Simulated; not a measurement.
**Quasiparticle gap of Bi2Se3 (R-3m)**

Wanted: the gap of Bi2Se3 (R-3m) with a many-body correction, and the time that it takes.

Main program and level: unnamed code; PBE, then G0W0 on it, plane waves, PAW.

**What was measured.**

- Gap 215 ± 10 meV: direct gap at Gamma, corrected for Burstein-Moss shift; infrared ellipsometry, critical point fit; 10 K; film on BaF2(111) (“Interband absorption edge in topological insulators Bi2(Te1-xSex)3”, 2017, arxiv:1711.08177).

- Gap 220 ± 5 meV: direct gap from earlier experiment; luminescence, transmission and magneto-transport; 10 K; bulk crystal (quoted in “Interband absorption edge in topological insulators Bi2(Te1-xSex)3”, 2017, arxiv:1711.08177).

- Gap 0.35 eV: bulk band gap, quoted from earlier experiment; bulk crystal (quoted in “Pressure-induced phase transition in Bi2Se3 at 3 GPa: electronic topological transition or not?”, 2016, arxiv:1602.05854).

- Gap 0.47 eV: direct optical gap from (ahv)^2 versus hv plot; optical absorption; film (n-type MBE film on sapphire, about 1e17 cm-3 electrons) on Al2O3 (001) (“Epitaxial Growth of Bi2Se3 Infrared Transparent Conductive Film and Heterojunction Diode by Molecular Beam Epitaxy”, 2022, pmc:8822219).

## Step 1: Starting point

It takes space group R-3m (No. 166, trigonal). Conventional cell: a = 4.191 Å, b = 4.191 Å, c = 29.929 Å, α = 90.00°, β = 90.00°, γ = 120.00°. Nearest to Bi lie 6 Se at 2.89 to 3.11 Å. Nearest to Se lie 6 Bi at 3.11 Å. Se has 3 Bi at 2.89 Å nearest. Farther neighbours and most contacts between anions are not listed.

The cell and positions are those that the Materials Project relaxed with its own functionals (PBE, PBE+U or r2SCAN), kept fixed. At the settings of the band run the largest force is still 0.06 eV/Å. Spin-orbit coupling is left out unless a step names it. The default PAW set here is soft_2. Its files were made with PBE.

## Step 2: Bands along the symmetry lines

Levels along a band path and on the mesh show where this functional puts the band edges.

This step: DFT, PBE, plane waves, PAW.

input.yaml

```yaml
crystal:
  lattice:
    - [2.0956832629, 1.209943296, 9.9762290674]
    - [-2.0956832629, 1.209943296, 9.9762290674]
    - [0.0, -2.419886592, 9.9762290674]
  atoms:
    - { symbol: Bi, position: [0.398435, 0.398435, 0.398435] }
    - { symbol: Bi, position: [0.601565, 0.601565, 0.601565] }
    - { symbol: Se, position: [0.0, 0.0, 0.0] }
    - { symbol: Se, position: [0.215715, 0.215715, 0.215715] }
    - { symbol: Se, position: [0.784285, 0.784285, 0.784285] }
kpoints:
  mp_grid: { grid: [6, 6, 6] }
  band_path:
    path:
      - [[0.0, 0.0, 0.0], [0.5, 0.5, 0.5], [0.82352702, 0.17647298, 0.5]]
      - [[0.5, -0.17647298, 0.17647298], [0.5, 0.0, 0.0], [0.0, 0.0, 0.0], [0.33823649, -0.33823649, 0.0]]
      - [[0.66176351, 0.0, 0.33823649], [0.5, 0.0, 0.5], [0.0, 0.0, 0.0]]
    npoints: 10
hamiltonian:
  xc: pbe
scf:
  occupations: { method: fermi_dirac, width: 0.02 }
  n_extra_bands: 5
output:
  eigenvalues: true
  forces: true
  stress: true
  write_density: true
  write_potential: true
  elf: true
  volumetric_format: npy
```

Launch:

```
$ dft run input.yaml --threads 3 --pin off --max-ram 92160MiB --backend cuda --events-out ev --progress --plain --runs-dir out --devices 1 --max-vram 13GiB  # rebuilt from the run's record
```

Numbers of over 12 decimals in the logs are rounded to 6 here.

The log of the run:

```text
basis.fft_grid_basis auto: the FFT boxes are laid along the combinations [[1, -1, 0], [0, 1, 0], [0, -1, 1]] of the cell's own vectors, 4.191, 10.266 and 4.191 Å long. The dense box has 30×72×30 points. Along the cell's own vectors, as sized, it would have 72×72×72, 5.76 times as many. Of the 12 symmetry operations that the crystal satisfies within crystal.symmetry.tolerance (time reversal apart; of a slab, those tha [...]
scf.n_extra_bands = 5 over 39 filled bands (N_el = 78.0): the run solves 44 bands
GPUs: using 1 of 1 available (devices: 1).
Engine: dft, x86_64-unknown-linux-gnu
Pseudopotentials: kind: paw
Pseudopotential: Bi, paw, valence charge 15, recommended cutoff 420 eV (normal), Bi.paw
Pseudopotential: Se, paw, valence charge 16, recommended cutoff 420 eV (normal), Se.paw
Functional definition: PBE
  parameter kappa = 0.804
  parameter beta = 0.066725
  exchange = pbe_x(kappa = kappa, mu = beta*pi^2/3)
  correlation = pbe_c(beta = beta)
device memory: the entry about to start is reckoned to put 2.7 GiB on a device that reports 55.9 GiB free (of which the cap on the GPU budget leaves the run 13.0 GiB)
GPU FFT provider: cuFFT
GPU libraries: cuBLAS 13.8.2, cuFFT 12.4.0, cuSOLVER 12.3.4
Crystal: 5 atoms, lattice volume = 151.778 Å³
Basis set: ecut = 420 eV, 2901 PW (Γ), FFT grids on a1−a2, a2, −a2+a3, exchange–correlation on 60×144×60 points (8 copies of the dense FFT grid, shifted against one another)
Bands: 44, of which v1, the nominal top of the filled ones, is band 39 counted from 1 (38 counted from 0)
Symmetry: 12 space group operations
Space group: R-3m (ITA 166), of the structure as read, at distance tolerance 5.3e-5 Å
k-points: 32 of 216
Non-local potential: Bi, projectors of the file, l = 0: 2, l = 1: 2, l = 2: 2, l = 3: 2
Non-local potential: Se, projectors of the file, l = 0: 2, l = 1: 2, l = 2: 3, l = 3: 1
PAW form: soft (Blöchl's): semilocal exchange-correlation on the pseudo side does not see the compensation charge
PAW one-centre angular grid: Bi, 590 points (default); XC on 64 Gauss nodes
PAW one-centre angular grid: Se, 590 points (default); XC on 64 Gauss nodes
Initial density: superposition of atomic densities (neutral atoms: chi_scale 0, normalization atom), corrected by the library's trained network
Initial wavefunctions: pseudopotential atomic-orbital guess
GPU buffer pool allocated for 64800 grid points (all kernels)
GPU transforms: local potential and band sums: pruned to the plane-wave sphere, on 30×72×30
Functional: x = pbe(κ = 0.804, μ = 0.219515), c = pbe(β = 0.066725)
SCF iter   1: F=—  HF=-41202.284576 eV  |F-HF|=—  |Δ(HF+E_count)|=         —  Δρ=1.17e-3  dr2=3.61e-3  ethr=1.77e-3  ⟨swp⟩=8.2  Hψ=5801  notcnv=0
preconditioner: auto → Resta (q_TF=auto, 2.442 Å⁻¹)  ε∞=4.8  [insulator: Δε(μ)=0.433 eV  Ē_g=8.180 eV  σ=0.020 eV  W_gap=1.00  n_scr=42 (ndim 8)  ℏωp=15.9 eV  f_vac=0.066  D(μ)=0.00/eV (n_scr^D=0)  ε∞_Penn≈4.8]
SCF iter   2: F=—  HF=-41202.284318 eV  |F-HF|=—  |Δ(HF+E_count)|=   2.57e-4  Δρ=5.78e-4  dr2=5.81e-4  ethr=4.63e-6  ⟨swp⟩=2.0  Hψ=3037  notcnv=0
SCF iter   3: F=—  HF=-41202.284545 eV  |F-HF|=—  |Δ(HF+E_count)|=   2.27e-4  Δρ=2.47e-4  dr2=1.77e-4  ethr=7.45e-7  ⟨swp⟩=2.9  Hψ=2531  notcnv=0
SCF iter   4: F=—  HF=-41202.284644 eV  |F-HF|=—  |Δ(HF+E_count)|=   9.83e-5  Δρ=9.14e-5  dr2=2.23e-5  ethr=2.27e-7  ⟨swp⟩=2.7  Hψ=2187  notcnv=0
SCF iter   5: F=—  HF=-41202.284726 eV  |F-HF|=—  |Δ(HF+E_count)|=   8.21e-5  Δρ=3.52e-5  dr2=3.43e-6  ethr=2.86e-8  ⟨swp⟩=2.0  Hψ=2656  notcnv=0
SCF iter   6: F=—  HF=-41202.284727 eV  |F-HF|=—  |Δ(HF+E_count)|=   1.53e-6  Δρ=1.61e-5  dr2=6.98e-7  ethr=4.40e-9  ⟨swp⟩=2.0  Hψ=2656  notcnv=0
SCF iter   7: F=-41202.284728 eV  HF=-41202.284728 eV  |F-HF|=3.33e-8  |Δ(HF+E_count)|=   6.53e-7  Δρ=5.56e-6  dr2=7.02e-8  ethr=1.28e-10  ⟨swp⟩=10.7  Hψ=12417  notcnv=0
SCF 1 converged in 7 iterations: F = -41202.284728 eV  dr2 = 7.02e-8
  greatest PAW one-centre occupation: 1.000 electrons in one spin orbital (limit 2), on the Se atom at site 3 (counted from 0), in its partial waves of l = 2
device memory: the entry about to start is reckoned to put 2.7 GiB on a device that reports 54.8 GiB free (of which the cap on the GPU budget leaves the run 13.0 GiB)
NSCF: frozen V_eff on 73 k-points
SCF converged after 7 iterations
Free energy (F): -41202.284728 eV
Harris-Foulkes:  -41202.284728 eV  (|F-HF|=3.33e-8)
Internal energy: -41202.284728 eV  (E = F + TS)
E sigma→0 (E₀):  -41202.284728 eV
Entropy (-TS):   -0.000000 eV (-0.000 meV/atom)
Fermi energy:    8.094560 eV
--- Per-component energies (eV) ---
  E_band       = -1409.191657
  E_kinetic    = 954.840692
  E_local      = -10860.072933  (includes V_loc(G=0)·N_el)
  E_nonlocal   = -663.280852
  E_hartree    = 4828.663534
  E_xc         = -615.464119
  E_vxc        = -582.783332  (∫ρ·V_xc dr)
  E_paw        = -27059.391943  (= ΣΔE_a)
  E_vpaw       = 84.777300  (= ΣTr[D̂ρ^β])
  E_aug_tail   = -0.002608  (compensation charges beyond the density's cutoff)
  E_ewald      = -7787.576498
  E_smearing   = -0.000000  (= −TS)
  E_closure    = -0.000000  (closes the sum)
  Σ components = -41202.284728   (vs F -41202.284728, Δ=0.00e0)
--- Forces (eV/Å), atoms counted from 1 ---
  atom   1  Bi     0.00000000     0.00000000     0.00593289
  atom   2  Bi    -0.00000000    -0.00000000    -0.00593289
  atom   3  Se    -0.00000000     0.00000000    -0.00000000
  atom   4  Se     0.00000000     0.00000000     0.05619777
  atom   5  Se    -0.00000000     0.00000000    -0.05619777
  max |Σ_I F_I| component: 4.63e-18 eV/Å
--- Stress (GPa, compression-positive) ---
        0.009590       0.000000       0.000000
        0.000000       0.009590      -0.000000
        0.000000      -0.000000       0.036776
  P = ⅓ Tr σ = 0.0187 GPa (0.187 kbar)
--- Band table (eV; the first three rows and the last of 32) ---
  k-point 0: bands = [... 35 lower, 6.4116, 6.9281, 6.9281, 7.8754, 8.3138, 9.5518, 9.5518, 10.1543, ... 1 higher]
  k-point 1: bands = [... 35 lower, 6.8350, 6.8931, 7.0242, 7.3759, 9.3294, 9.8417, 10.0751, 10.2382, ... 1 higher]
  k-point 2: bands = [... 35 lower, 5.8698, 6.6944, 6.8973, 7.4193, 9.1078, 10.1953, 10.3873, 11.0504, ... 1 higher]
  k-point 31: bands = [... 35 lower, 6.6326, 6.8312, 6.8312, 7.5356, 8.5857, 9.7223, 9.7223, 10.0863, ... 1 higher]
```

Run time: 7.4 s. Hardware: 1 × NVIDIA H100 80GB HBM3 (shared by 6 runs) with 3 threads of AMD EPYC 7R13 (Zen 3), shared host; peak memory 1 GiB; 5.1 s of CPU time.

This step gave:

- pressure: 0.01865 GPa
- filled bands: 39
- gap: 0.4384 eV
- valence top at: Γ
- conduction bottom at: Γ
- least direct gap: 0.4384 eV

Over mesh and path the gap is 0.438 eV, direct, at k = Γ.

Electronic bands along the path, in eV, zero at the top of the highest nominally filled band:

| point | band 36 | band 37 | band 38 | band 39 | band 40 | band 41 | band 42 | band 43 |
| --- | --- | --- | --- | --- | --- | --- | --- | --- |
| Γ | -1.46 | -0.95 | -0.95 | 0.00 | 0.44 | 1.68 | 1.68 | 2.28 |
| halfway | -1.40 | -0.99 | -0.99 | -0.18 | 0.60 | 1.75 | 1.75 | 2.25 |
| T | -1.24 | -1.04 | -1.04 | -0.34 | 0.71 | 1.85 | 1.85 | 2.21 |
| halfway | -1.52 | -1.40 | -0.80 | -0.67 | 1.96 | 2.35 | 2.61 | 2.74 |
| H2 | -2.38 | -1.54 | -0.81 | -0.55 | 1.88 | 2.48 | 2.87 | 3.93 |
| jump to H0 | -2.38 | -1.54 | -0.81 | -0.55 | 1.88 | 2.48 | 2.87 | 3.93 |
| halfway | -2.20 | -1.66 | -1.29 | -0.88 | 2.30 | 2.56 | 3.14 | 3.42 |
| L | -2.47 | -1.65 | -1.01 | -0.50 | 1.11 | 2.24 | 3.08 | 3.17 |
| halfway | -1.46 | -1.00 | -0.96 | -0.38 | 1.36 | 2.16 | 2.35 | 2.91 |
| Γ | -1.46 | -0.95 | -0.95 | 0.00 | 0.44 | 1.68 | 1.68 | 2.28 |
| halfway | -2.13 | -0.91 | -0.49 | -0.44 | 1.55 | 1.91 | 2.38 | 3.20 |
| S0 | -2.57 | -1.50 | -0.87 | -0.55 | 1.89 | 2.66 | 2.72 | 4.06 |
| jump to S2 | -2.57 | -1.50 | -0.87 | -0.55 | 1.89 | 2.66 | 2.72 | 4.06 |
| halfway | -2.59 | -1.08 | -0.67 | -0.44 | 1.65 | 1.82 | 2.44 | 3.90 |
| F | -1.72 | -1.44 | -1.24 | -0.90 | 1.53 | 2.18 | 2.65 | 3.12 |
| halfway | -1.62 | -1.12 | -1.07 | -0.64 | 1.66 | 2.35 | 2.41 | 2.91 |
| Γ | -1.46 | -0.95 | -0.95 | 0.00 | 0.44 | 1.68 | 1.68 | 2.28 |

Valence density in the ac plane of the conventional cell at fractional y = 0.000, with atoms of Bi and Se within 0.2 Å of it. It is the smooth field of the valence electrons, not physical close to the nuclei.

Ten steps, logarithmic in the rise over the least value, from '0' (0 e/Å³) to '9' (18 e/Å³), each cell a mean:
```
86321000011247
00001112110000
00001122110000
00000000000000
75311000001246
97421100112358
00001111111000
00000111110000
32211111111123
77531100012467
32111111111123
00000000000000
00000011000000
43211111111234
77531000012467
21111111111112
00000111110000
11111111111111
98421100012369
54210000001235
00000011100000
00001122110000
00001111110000
97421000011358
```
Columns run along a (4.2 Å), rows up along c (29.9 Å), edges of the conventional cell, whose origin can differ from the input's. Atoms in or near the plane, at fractional coordinates: Bi at (0.00, 0.40), Bi at (0.00, 0.60), Se at (0.00, 0.00), Se at (0.00, 0.22), Se at (0.00, 0.78).

Electrostatic potential energy in the ac plane of the conventional cell at fractional y = 0.000, with atoms of Bi and Se within 0.2 Å of it. With pseudopotentials it is smooth inside the atoms' cores, unlike the true potential.

Ten even steps from '0' (-29 eV) to '9' (13 eV), each cell a mean:
```
66689999998766
99998877889999
99999988899999
99999999999999
66689999999766
65578999998656
99998877889999
99999988999999
66789999999876
00057999986200
66789999999876
99999999999999
99999999999999
45688999998765
00157999987300
77899999999887
99999988999999
99998877889999
65578999998556
67789999999876
99999999999999
99999888899999
99998877889999
65579999998656
```
Columns run along a (4.2 Å; values clipped at the 3rd and 97th percentile), rows up along c (29.9 Å), edges of the conventional cell, whose origin can differ from the input's. Atoms in or near the plane, at fractional coordinates: Bi at (0.00, 0.40), Bi at (0.00, 0.60), Se at (0.00, 0.00), Se at (0.00, 0.22), Se at (0.00, 0.78).

[end of part 1 of 3]

[Paths, hosts, dates, memory and timing lines, banners, echoed tables and standing remarks are left out of the program output.]

[Logs are printed without paths, hosts, clocks, repeated set-up lines and the standing remarks that a program may print on its own settings, such as how far it seeks lower states.]

[Runs of the session that timed out or met a known fault of the program may be left out.]

[Cells called generated may have been cut or substituted from an entry of the Crystallography Open Database or the Materials Project.]

[Hosts, paths, dates, database ids (printed as entryN), source tags and the programs' standing remarks are cut or masked in the printed files.]

[Where an RPA ε∞ is given, it is that of the G0W0 mesh and is not shown converged in it. Names of k-points follow the symmetry that the program found, which can be lower than the space group named. Band edges on a path are those of the sampled points; other points can move an edge, and change direct to indirect where valleys lie close.]

[Hybrid gaps are those of their k-mesh and are not shown converged in it.]
